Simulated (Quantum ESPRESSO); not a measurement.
## Nd L₃ ELNES/XANES of Nd2O3 (P-3m1) from DFT

What does one-electron theory with a core hole give for the Nd L₃ edge of Nd2O3 (P-3m1)?

Program: Quantum ESPRESSO 7.5. Level of theory: X-ray absorption near-edge structure, plane-wave PAW LDA, one-electron final states by a Lanczos continued fraction, without spin-orbit coupling. Results are calculated unless marked as measured.

### Step 1. The structure

The structure is trigonal, space group P-3m1 (No. 164). The conventional cell has a = 3.847 Å, b = 3.847 Å, c = 6.020 Å, α = 90.00°, β = 90.00°, γ = 120.00°. Nearest to Nd lie 7 O at 2.31 to 2.68 Å. Nearest to O lie 6 Nd at 2.68 Å. O has 4 Nd at 2.31 to 2.39 Å nearest. Farther neighbours and most contacts between anions are not listed.

Structure file:

```cif
data_structure
_symmetry_space_group_name_H-M 'P-3m1'
_symmetry_Int_Tables_number 164
_cell_length_a 3.8472
_cell_length_b 3.8472
_cell_length_c 6.0204
_cell_angle_alpha 90.000
_cell_angle_beta 90.000
_cell_angle_gamma 120.000
_cell_volume 77.17
loop_
_atom_site_label
_atom_site_type_symbol
_atom_site_symmetry_multiplicity
_atom_site_Wyckoff_symbol
_atom_site_fract_x
_atom_site_fract_y
_atom_site_fract_z
_atom_site_occupancy
Nd1 Nd 2 d 0.33333 0.66667 0.24786 1
O1 O 1 a 0.00000 0.00000 0.00000 1
O2 O 2 d 0.33333 0.66667 0.64516 1
```

### Step 2. The field without a hole

A plain self-consistent run shows whether there is a gap, which decides the set-up of the core-hole run.

The input, scf.in:

```
&control
   calculation='scf', prefix='x', pseudo_dir='../pp', outdir='tmp', tprnfor=.true.
/
&system
   ibrav=0, nat=5, ntyp=3, nbnd=24
   ecutwfc=47, ecutrho=360
   occupations='smearing', smearing='mv', degauss=0.015
/
&electrons
   conv_thr=5.0e-08, electron_maxstep=120
   mixing_beta=0.5
/
ATOMIC_SPECIES
Nd3 1.0 Nd.lda-spdn-kjpaw.UPF
Nd 1.0 Nd.lda-spdn-kjpaw.UPF
O 1.0 O.lda-n-kjpaw.UPF
CELL_PARAMETERS angstrom
  3.84716233 0.00000000 0.00000000
  -1.92358116 3.33174031 0.00000000
  0.00000000 0.00000000 6.02041543
ATOMIC_POSITIONS crystal
Nd3  0.33333333 0.66666667 0.24786006
Nd   0.66666667 0.33333333 0.75213994
O    0.00000000 0.00000000 0.00000000
O    0.33333333 0.66666667 0.64516284
O    0.66666667 0.33333333 0.35483716
K_POINTS automatic
8 8 5 0 0 0
```

The input, Nd.lda-spdn-kjpaw.ld1.in:

```
&input
   title='Nd', zed=60., rel=1, iswitch=3, dft='PZ',
   config='[Xe] 4f3.0 5d1.0 6s1.5 6p0.5'
/
&inputp
   file_pseudopw='Nd.lda-spdn-kjpaw.UPF', author='',
   lpaw=.true.,
   pseudotype=3,
   lloc=-1,
   rcloc=2.0,
   which_augfun='PSQ',
   rmatch_augfun_nc=.true.,
   nlcc=.true.,
   new_core_ps=.true.,
   rcore=1.1,
   tm=.true.,
   lgipaw_reconstruction=.true., use_paw_as_gipaw=.true.
/
6
5S  1  0  2.00  0.00  1.40  1.70  0.0
6S  2  0  1.50  0.00  1.40  1.70  0.0
5P  2  1  6.00  0.00  1.40  1.90  0.0
6P  3  1  0.50  0.00  1.40  1.90  0.0
5D  3  2  1.00  0.00  1.40  1.80  0.0
5D  3  2  0.00  2.00  1.40  1.80  0.0
```

The input, O.lda-n-kjpaw.ld1.in:

```
&input
   title='O', zed=8., rel=1, iswitch=3, dft='PZ',
   config='[He] 2s2 2p4'
/
&inputp
   file_pseudopw='O.lda-n-kjpaw.UPF', author='',
   lpaw=.true.,
   pseudotype=3,
   lloc=-1,
   rcloc=1.1,
   which_augfun='PSQ',
   rmatch_augfun_nc=.true.,
   nlcc=.true.,
   new_core_ps=.true.,
   rcore=0.7,
   tm=.true.,
   lgipaw_reconstruction=.true., use_paw_as_gipaw=.true.
/
4
2S  1  0  2.00  0.00  1.00  1.30  0.0
2S  1  0  0.00  1.00  1.00  1.30  0.0
2P  2  1  4.00  0.00  0.90  1.35  0.0
2P  2  1  0.00  0.05  0.90  1.35  0.0
```

The run is started by

```sh
OMP_NUM_THREADS=1 mpirun --oversubscribe --bind-to none -np 4 pw.x -nk 4 -in scf.in > scf.out
```

The program printed:

```text
     [... banner and references ...]
using ibrav=0 with symmetry is DISCOURAGED, use correct ibrav instead

     G-vector sticks info
     --------------------

     Using Slab Decomposition

     bravais-lattice index     =            0
     lattice parameter (alat)  =       7.2701  a.u.
     unit-cell volume          =     520.7565 (a.u.)^3
     number of atoms/cell      =            5
     number of atomic types    =            3
     number of electrons       =        40.00
     number of Kohn-Sham states=           24
     kinetic-energy cutoff     =      47.0000  Ry
     charge density cutoff     =     360.0000  Ry
     scf convergence threshold =      5.0E-08
     mixing beta               =       0.5000
     number of iterations used =            8  plain     mixing
     Exchange-correlation= SLA  PZ   NOGX NOGC
                           (   1   1   0   0   0   0   0)

     celldm(1)=   7.270083  celldm(2)=   0.000000  celldm(3)=   0.000000
     celldm(4)=   0.000000  celldm(5)=   0.000000  celldm(6)=   0.000000

     crystal axes: (cart. coord. in units of alat)
               a(1) = (   1.000000   0.000000   0.000000 )
               a(2) = (  -0.500000   0.866025   0.000000 )
               a(3) = (   0.000000   0.000000   1.564898 )

     reciprocal axes: (cart. coord. in units 2 pi/alat)
               b(1) = (  1.000000  0.577350 -0.000000 )
               b(2) = (  0.000000  1.154701  0.000000 )
               b(3) = (  0.000000 -0.000000  0.639019 )

     PseudoPot. #1 for Nd:     Pseudo is Projector augmented-wave + core cor, Zval = 11.0

     PseudoPot. #2 for Nd:     Pseudo is Projector augmented-wave + core cor, Zval = 11.0

     ../pp/O.lda-n-kjpaw.UPF
     Pseudo is Projector augmented-wave + core cor, Zval =  6.0
     Shape of augmentation charge: PSQ
     Using radial grid of 1095 points,  4 beta functions with:
                l(1) =   0
                l(2) =   0
                l(3) =   1
                l(4) =   1
     Q(r) pseudized with 0 coefficients

     atomic species   valence    mass     pseudopotential
     Nd3              11.00     1.00000     Nd( 1.00)
     Nd               11.00     1.00000     Nd( 1.00)
     O                 6.00     1.00000     O ( 1.00)

      6 Sym. Ops. (no inversion) found

   Cartesian axes

     site n.     atom                  positions (alat units)
         1        Nd3    tau(   1) = (  -0.0000000   0.5773503   0.3878756  )
         2        Nd     tau(   2) = (   0.5000000   0.2886751   1.1770221  )
         3        O      tau(   3) = (   0.0000000   0.0000000   0.0000000  )
         4        O      tau(   4) = (  -0.0000000   0.5773503   1.0096138  )
         5        O      tau(   5) = (   0.5000000   0.2886751   0.5552839  )

     number of k points=    40  Marzari-Vanderbilt smearing, width (Ry)=  0.0150
                       cart. coord. in units 2pi/alat
        k(    1) = (   0.0000000   0.0000000   0.0000000), wk =   0.0062500
        k(    2) = (   0.0000000   0.0000000   0.1278039), wk =   0.0125000
        k(    3) = (   0.0000000   0.0000000   0.2556078), wk =   0.0125000
        k(    4) = (   0.0000000   0.1443376   0.0000000), wk =   0.0375000
        k(    5) = (   0.0000000   0.1443376   0.1278039), wk =   0.0375000
[...]
k(   38) = (  -0.1250000  -0.3608439   0.2556078), wk =   0.0750000
        k(   39) = (  -0.1250000  -0.5051815   0.1278039), wk =   0.0750000
        k(   40) = (  -0.1250000  -0.5051815   0.2556078), wk =   0.0750000

     Dense  grid:    59991 G-vectors     FFT dimensions: (  45,  45,  72)

     Smooth grid:    22645 G-vectors     FFT dimensions: (  32,  32,  50)

     Initial potential from superposition of free atoms

     starting charge      39.9554, renormalised to      40.0000
     Starting wfcs are   38 randomized atomic wfcs
     Checking if some PAW data can be deallocated...

[...]
estimated scf accuracy    <       0.01457328 Ry

[...]
total energy              =   -1094.01138823 Ry
[...]
iteration # 16     ecut=    47.00 Ry     beta= 0.50
     Davidson diagonalization with overlap
     ethr =  2.85E-10,  avg # of iterations =  1.0

     total energy              =   -1094.01138821 Ry
     estimated scf accuracy    <       0.00000013 Ry

     iteration # 17     ecut=    47.00 Ry     beta= 0.50
     Davidson diagonalization with overlap
     ethr =  2.85E-10,  avg # of iterations =  1.0

     total energy              =   -1094.01138819 Ry
     estimated scf accuracy    <       0.00000008 Ry

     iteration # 18     ecut=    47.00 Ry     beta= 0.50
     Davidson diagonalization with overlap
     ethr =  2.00E-10,  avg # of iterations =  2.4

     End of self-consistent calculation

          k = 0.0000 0.0000 0.0000 (  2827 PWs)   bands (ev):

   -25.8022 -25.6691  -8.7184  -6.7287  -6.7287  -6.5597  -6.5597  -6.5245
    -6.0418  -6.0006  -4.0433   6.8558   6.8558   6.9570   6.9570   7.0122
     7.5185   9.0313   9.0313   9.3988  13.8103  14.0737  14.0737  14.5420

          k = 0.0000 0.0000 0.1278 (  2803 PWs)   bands (ev):

   -25.7898 -25.6818  -8.6351  -6.9640  -6.7142  -6.7142  -6.5745  -6.5745
    -6.0637  -5.5066  -4.1421   6.6231   6.6231   6.7214   7.1938   7.1938
[...]
k = 0.0000 0.0000 0.2556 (  2803 PWs)   bands (ev):

[...]
k = 0.0000 0.1443 0.0000 (  2825 PWs)   bands (ev):

[...]
k = 0.0000 0.1443 0.1278 (  2815 PWs)   bands (ev):

[...]
k = 0.0000-0.5774 0.0000 (  2826 PWs)   bands (ev):

[...]
k = 0.0000-0.5774 0.1278 (  2828 PWs)   bands (ev):

[...]
k = 0.0000-0.5774 0.2556 (  2834 PWs)   bands (ev):

[...]
k = 0.2500 0.5774 0.0000 (  2846 PWs)   bands (ev):

[...]
k = 0.2500 0.5774 0.1278 (  2850 PWs)   bands (ev):

[...]
k = 0.2500 0.5774 0.2556 (  2833 PWs)   bands (ev):

[...]
k = 0.0000-0.1443 0.1278 (  2815 PWs)   bands (ev):

[...]
k = 0.0000-0.1443 0.2556 (  2812 PWs)   bands (ev):

[...]
k = 0.0000-0.2887 0.1278 (  2835 PWs)   bands (ev):

[...]
k = 0.0000-0.2887 0.2556 (  2838 PWs)   bands (ev):

[...]
k = 0.0000-0.4330 0.1278 (  2837 PWs)   bands (ev):

[...]
k = 0.0000-0.4330 0.2556 (  2843 PWs)   bands (ev):

[...]
k =-0.1250-0.3608 0.1278 (  2841 PWs)   bands (ev):

[...]
k =-0.1250-0.3608 0.2556 (  2826 PWs)   bands (ev):

[...]
k =-0.1250-0.5052 0.1278 (  2842 PWs)   bands (ev):

[...]
k =-0.1250-0.5052 0.2556 (  2835 PWs)   bands (ev):

   -25.6718 -25.6577  -9.0331  -8.7599  -7.2464  -6.9295  -6.8643  -6.7452
    -5.2245  -4.2283  -3.6568   6.1646   7.0797   7.3561   7.7073   8.0511
     8.3888   8.7553   8.9614   9.1886  14.1136  14.6893  15.6368  16.1221

     the Fermi energy is    11.1159 ev

!    total energy              =   -1094.01138820 Ry
     total all-electron energy =    -38918.608649 Ry
     estimated scf accuracy    <          1.4E-09 Ry
     smearing contrib. (-TS)   =       0.00000000 Ry
     internal energy E=F+TS    =   -1094.01138820 Ry

     The total energy is F=E-TS. E is the sum of the following terms:
     one-electron contribution =     -26.20533299 Ry
     hartree contribution      =      40.59034013 Ry
     xc contribution           =    -158.93302328 Ry
     ewald contribution        =    -199.53143547 Ry
     one-center paw contrib.   =    -749.93193659 Ry

     convergence has been achieved in  18 iterations

     Forces acting on atoms (cartesian axes, Ry/au):

     atom    1 type  1   force =     0.00000000    0.00000000    0.01541661
     atom    2 type  2   force =     0.00000000    0.00000000   -0.01541689
     atom    3 type  3   force =     0.00000000    0.00000000   -0.00000013
     atom    4 type  3   force =     0.00000000    0.00000000    0.00124687
     atom    5 type  3   force =     0.00000000    0.00000000   -0.00124646

     Total force =     0.021874     Total SCF correction =     0.000018

     XML data file, charge density, pseudopotentials, collected wavefunctions

=------------------------------------------------------------------------------=
   JOB DONE.
=------------------------------------------------------------------------------=
```

Wall time 12 s (4 MPI ranks of AMD EPYC 9R45, shared host); peak memory 0.15 GiB.

Absorbing atoms carry a label of their own (element plus a letter or digit), as the spectrum program needs them as separate species.

The mesh shows a gap of 3.87 eV, so the hole is first treated in a charged cell, without the excited electron.

### Step 3. Spectrum without a core hole, Nd atom 1

This cheap baseline ignores the attraction of the hole: it shows the absorber's empty states as they are in the ground state.

The absorber has 3 O at 2.31 Å, 1 O at 2.39 Å and 3 O at 2.68 Å (7-fold, site symmetry 3m).

The input, xspectra.in:

```
&input_xspectra
   calculation='xanes_dipole', edge='L3'
   prefix='x', outdir='tmp', xiabs=1, xe0=11.3333
   xonly_plot=.false., x_save_file='xanes.sav'
   xniter=3000, xcheck_conv=20, xerror=0.005
   xcoordcrys=.false., xepsilon(1)=1, xepsilon(2)=0, xepsilon(3)=0
/
&plot
   xnepoint=501, xemin=-10, xemax=70, terminator=.true., cut_occ_states=.true.
   xgamma=0.4
/
&pseudos
   filecore='../Nd.wfc'
/
&cut_occ
   cut_desmooth=0.1, cut_stepl=0.05, cut_stepu=0.05, cut_ierror=1e-5
/
5 5 3 0 0 0
```

The run is started by

```sh
OMP_NUM_THREADS=1 mpirun --oversubscribe --bind-to none -np 4 xspectra.x -nk 4 -in xspectra.in > xspectra.out
```

The program printed:

```text
     [... banner and references ...]
Reading input_file

     calculation: xanes_dipole

     xepsilon  [cartesian coordinates]:   1.000000   0.000000   0.000000

     xonly_plot: FALSE
        => complete calculation: Lanczos + spectrum plot

     filecore (core-wavefunction file): ../Nd.wfc

     main plot parameters:
        cut_occ_states: TRUE
        gamma_mode:  constant
        -> using xgamma [eV]:  0.40
        xemin [eV]: -10.00
        xemax [eV]:  70.00
        xnepoint:  501
        xe0 [eV]:  11.333300 (energy zero read in input file)

[...]
Results of STEP 1 successfully written in x_save_file
     x_save_file name:
     ->  xanes.sav
     x_save_file version:  2

     ... End STEP 1 ...

     ... Begin STEP 2 ...

     The spectrum is calculated using the following parameters:
        xe0 [eV]:   11.3333
        the occupied states are elimintate from the spectrum
        xemin [eV]: -10.00
        xemax [eV]:  70.00
        xnepoint:  501
        constant broadening parameter [eV]:    0.400
        Core level energy [eV]:  -6208.
         (from electron binding energy of neutral atoms in X-ray data booklet)

     Cross-section successfully written in xanes.dat

     ... End STEP 2 ...

                                END JOB XSpectra
```

It took 47 s on 4 MPI ranks; peak memory 0.12 GiB; 3.1 min of CPU time.

The core hole lives too briefly for so narrow a line (tabulated full width 3.6 eV). The run keeps xgamma small, and the tables are broadened afterwards: Lorentzian half width 1.82 eV (not a setting of the program: the run's 0.4 eV curve was folded afterwards with a further Lorentzian).

The Nd L₃ spectrum, Nd atom 1, no core hole (energy from the lowest empty level; intensity scaled to a mean of 1 over the first 20 eV; folded afterwards to Lorentzian half width 1.82 eV; the points at xe0, where the cut of filled states can leave a spike, are interpolated; polarised curves are means over the symmetry-equivalent atoms):

| E (eV) | isotropic | ε ⊥ c | ε ∥ c |
| --- | --- | --- | --- |
| -2.0 | 0.33 | 0.32 | 0.33 |
| -1.5 | 0.39 | 0.39 | 0.39 |
| -1.0 | 0.48 | 0.47 | 0.48 |
| -0.5 | 0.59 | 0.58 | 0.60 |
| 0.0 | 0.73 | 0.72 | 0.74 |
| 0.5 | 0.89 | 0.88 | 0.91 |
| 1.0 | 1.06 | 1.04 | 1.09 |
| 1.5 | 1.23 | 1.20 | 1.27 |
| 2.0 | 1.38 | 1.35 | 1.43 |
| 2.5 | 1.51 | 1.48 | 1.57 |
| 3.0 | 1.62 | 1.59 | 1.68 |
| 3.5 | 1.72 | 1.69 | 1.77 |
| 4.0 | 1.80 | 1.79 | 1.81 |
| 4.5 | 1.85 | 1.87 | 1.80 |
| 5.0 | 1.84 | 1.89 | 1.73 |
| 5.5 | 1.76 | 1.83 | 1.62 |
| 6.0 | 1.62 | 1.69 | 1.49 |
| 6.5 | 1.44 | 1.49 | 1.34 |
| 7.0 | 1.26 | 1.28 | 1.20 |
| 7.5 | 1.10 | 1.10 | 1.09 |
| 8.0 | 0.98 | 0.97 | 1.00 |
| 8.5 | 0.89 | 0.87 | 0.93 |
| 9.0 | 0.82 | 0.80 | 0.87 |
| 9.5 | 0.78 | 0.76 | 0.81 |
| 10.0 | 0.74 | 0.73 | 0.77 |
| 10.5 | 0.72 | 0.72 | 0.74 |
| 11.0 | 0.71 | 0.71 | 0.72 |
| 11.5 | 0.70 | 0.70 | 0.70 |
| 12.0 | 0.69 | 0.70 | 0.69 |
| 12.5 | 0.70 | 0.70 | 0.70 |
| 13.0 | 0.70 | 0.70 | 0.70 |
| 13.5 | 0.71 | 0.71 | 0.72 |
| 14.0 | 0.72 | 0.72 | 0.72 |
| 14.5 | 0.72 | 0.72 | 0.72 |
| 15.0 | 0.70 | 0.71 | 0.70 |
| 15.5 | 0.69 | 0.69 | 0.67 |
| 16.0 | 0.67 | 0.68 | 0.65 |
| 16.5 | 0.66 | 0.68 | 0.64 |
| 17.0 | 0.66 | 0.67 | 0.63 |
| 17.5 | 0.66 | 0.67 | 0.63 |
| 18.0 | 0.66 | 0.67 | 0.63 |
| 18.5 | 0.66 | 0.67 | 0.64 |
| 19.0 | 0.65 | 0.66 | 0.64 |
| 19.5 | 0.64 | 0.64 | 0.64 |
| 20.0 | 0.63 | 0.62 | 0.63 |
| 20.5 | 0.61 | 0.61 | 0.63 |
| 21.0 | 0.60 | 0.59 | 0.63 |
| 21.5 | 0.60 | 0.58 | 0.63 |
| 22.0 | 0.59 | 0.57 | 0.63 |
| 22.5 | 0.60 | 0.58 | 0.64 |
| 23.0 | 0.61 | 0.59 | 0.65 |
| 23.5 | 0.62 | 0.60 | 0.66 |
| 24.0 | 0.63 | 0.61 | 0.67 |
| 24.5 | 0.65 | 0.63 | 0.68 |
| 25.0 | 0.65 | 0.64 | 0.69 |
| 25.5 | 0.66 | 0.65 | 0.69 |
| 26.0 | 0.67 | 0.65 | 0.70 |
| 26.5 | 0.68 | 0.67 | 0.70 |
| 27.0 | 0.69 | 0.68 | 0.71 |
| 27.5 | 0.71 | 0.70 | 0.71 |
| 28.0 | 0.72 | 0.73 | 0.72 |
| 28.5 | 0.74 | 0.75 | 0.72 |
| 29.0 | 0.76 | 0.77 | 0.73 |
| 29.5 | 0.77 | 0.78 | 0.74 |
| 30.0 | 0.78 | 0.79 | 0.76 |
| 30.5 | 0.78 | 0.78 | 0.76 |
| 31.0 | 0.77 | 0.77 | 0.77 |
| 31.5 | 0.77 | 0.77 | 0.78 |
| 32.0 | 0.78 | 0.78 | 0.80 |

Main maxima below 30 eV (height): 4.7 eV (1.85). At an L edge the dipole rule selects empty d (and weakly s) states on the absorber, and the strong line at the onset measures the empty part of its d band.

### Step 4. Reference energy of the supercell

The photon energy needs a difference of total energies, so the cell and mesh of the coming hole run are first run without a hole.

The input, scf.in:

```
&control
   calculation='scf', prefix='x', pseudo_dir='../pp', outdir='tmp', tprnfor=.true.
/
&system
   ibrav=0, nat=15, ntyp=2, nbnd=64
   ecutwfc=47, ecutrho=360
   occupations='fixed'
/
&electrons
   conv_thr=1.5e-07, electron_maxstep=120
   mixing_beta=0.5
/
ATOMIC_SPECIES
Nd 1.0 Nd.lda-spdn-kjpaw.UPF
O 1.0 O.lda-n-kjpaw.UPF
CELL_PARAMETERS angstrom
  5.77074349 3.33174031 0.00000000
  0.00000000 -6.66348061 0.00000000
  1.92358116 3.33174031 -6.02041543
ATOMIC_POSITIONS crystal
Nd   0.08262002 0.58404665 0.75213994
Nd   0.41595335 0.25071331 0.75213994
Nd   0.74928669 0.91737998 0.75213994
Nd   0.58404665 0.74928669 0.24786006
Nd   0.91737998 0.41595335 0.24786006
Nd   0.25071331 0.08262002 0.24786006
O    0.00000000 0.00000000 0.00000000
O    0.33333333 0.66666667 0.00000000
O    0.66666667 0.33333333 0.00000000
O    0.21505428 0.45161239 0.35483716
O    0.54838761 0.11827905 0.35483716
O    0.88172095 0.78494572 0.35483716
O    0.45161239 0.88172095 0.64516284
O    0.78494572 0.54838761 0.64516284
O    0.11827905 0.21505428 0.64516284
K_POINTS automatic
4 4 4 0 0 0
```

The run is started by

```sh
OMP_NUM_THREADS=1 mpirun --oversubscribe --bind-to none -np 4 pw.x -nk 4 -in scf.in > scf.out
```

The program printed:

```text
     [... banner and references ...]
[banner, memory and clock lines left out]
Found identity + (  0.3333 -0.3333  0.0000) symmetry
     This is a supercell, fractional translations are disabled
     using ibrav=0 with symmetry is DISCOURAGED, use correct ibrav instead

     G-vector sticks info

     bravais-lattice index     =            0
     lattice parameter (alat)  =      12.5922  a.u.
     unit-cell volume          =    1562.2696 (a.u.)^3
     number of atoms/cell      =           15
[...]
Forces acting on atoms (cartesian axes, Ry/au):

     atom    1 type  1   force =     0.00000225    0.00000205    0.01536437
     atom    2 type  1   force =     0.00000065   -0.00000298    0.01536437
     atom    3 type  1   force =    -0.00000291    0.00000092    0.01536437
[...]
atom   14 type  2   force =     0.00000159    0.00000073   -0.00124526
     atom   15 type  2   force =    -0.00000143    0.00000102   -0.00124526

     Total force =     0.037758     Total SCF correction =     0.000404

     XML data file, charge density, pseudopotentials, collected wavefunctions
[key lines of the parts left out:]
!    total energy              =   -3282.03416493 Ry
convergence has been achieved in  20 iterations
```

Elapsed: 47 s, on 4 MPI ranks; peak memory 0.37 GiB.

Reference energy: -1588543.938 eV with the cores included.

[end of part 1 of 3]

[Banner, clock and machine lines of the logs are left out without a mark of their own.]

[Logs are printed without paths, hosts, clocks, repeated set-up lines and the standing remarks that a program may print on its own settings, such as how far it seeks lower states.]

[Hosts, paths, dates, database ids (printed as entryN), source tags and the programs' standing remarks are cut or masked in the printed files.]

[Lists of maxima count a maximum above −3 eV only where it reaches 4 % of the highest in the window and stands out from its surroundings by 2 % of it (1.5 % where it reaches 55 %); shoulders and weaker maxima are passed over, and of the rest the first, up to two pre-edge ones and the few strongest are named.]
